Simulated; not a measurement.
# Direct or indirect: WSeS sheet (P3m1)

```xyz
3
Lattice="3.2523 0.0000 0.0000 1.6261 2.8165 0.0000 0.0000 0.0000 30.2879" Properties=species:S:1:pos:R:3 pbc="T T T"
W     1.6261    0.9388    9.5002
Se    0.0000    0.0000   11.2130
S     0.0000    0.0000    7.9628
```

Method: PBE, independent particles, without spin-orbit coupling, line width 0.1 eV (Gaussian). The band structure gives a fundamental gap of 1.70 eV. The spectrum of vertical transitions near the edge:

| E (eV) | absorbance (%), E ∥ xy |
| --- | --- |
| 1.20 | 0.00 |
| 1.32 | 0.00 |
| 1.44 | 0.00 |
| 1.56 | 0.13 |
| 1.68 | 1.81 |
| 1.80 | 4.09 |
| 1.92 | 4.32 |
| 2.04 | 4.28 |
| 2.16 | 4.31 |
| 2.28 | 4.47 |
| 2.40 | 6.57 |
| 2.52 | 14.92 |
| 2.64 | 17.08 |
| 2.76 | 16.30 |
| 2.88 | 15.37 |

**Question.** Is the gap direct or indirect, and about where do vertical transitions set in?

**Answer.** Direct: the band path has its least direct gap at the fundamental one, 1.70 eV, and the curves rise from there. Lines are broadened by 0.1 eV, which spreads the edge.

Note: cells built here by substitution need not match a known phase.

Wall times of the underlying runs (PBE, WSeS, 3 atoms, k-mesh 9×9×1, cutoff 420 eV), all on 4 threads of AMD EPYC 7R13 (Zen 3), shared host:

| run | dense mesh | wall time |
| --- | --- | --- |
| cell relaxation | – | 7.1 s |
| SCF and bands | – | 5.1 s |
| SCF and optical response | 18×18×1 | 42 s |

[Logs are printed without paths, hosts, clocks, repeated set-up lines and the standing remarks that a program may print on its own settings, such as how far it seeks lower states.]
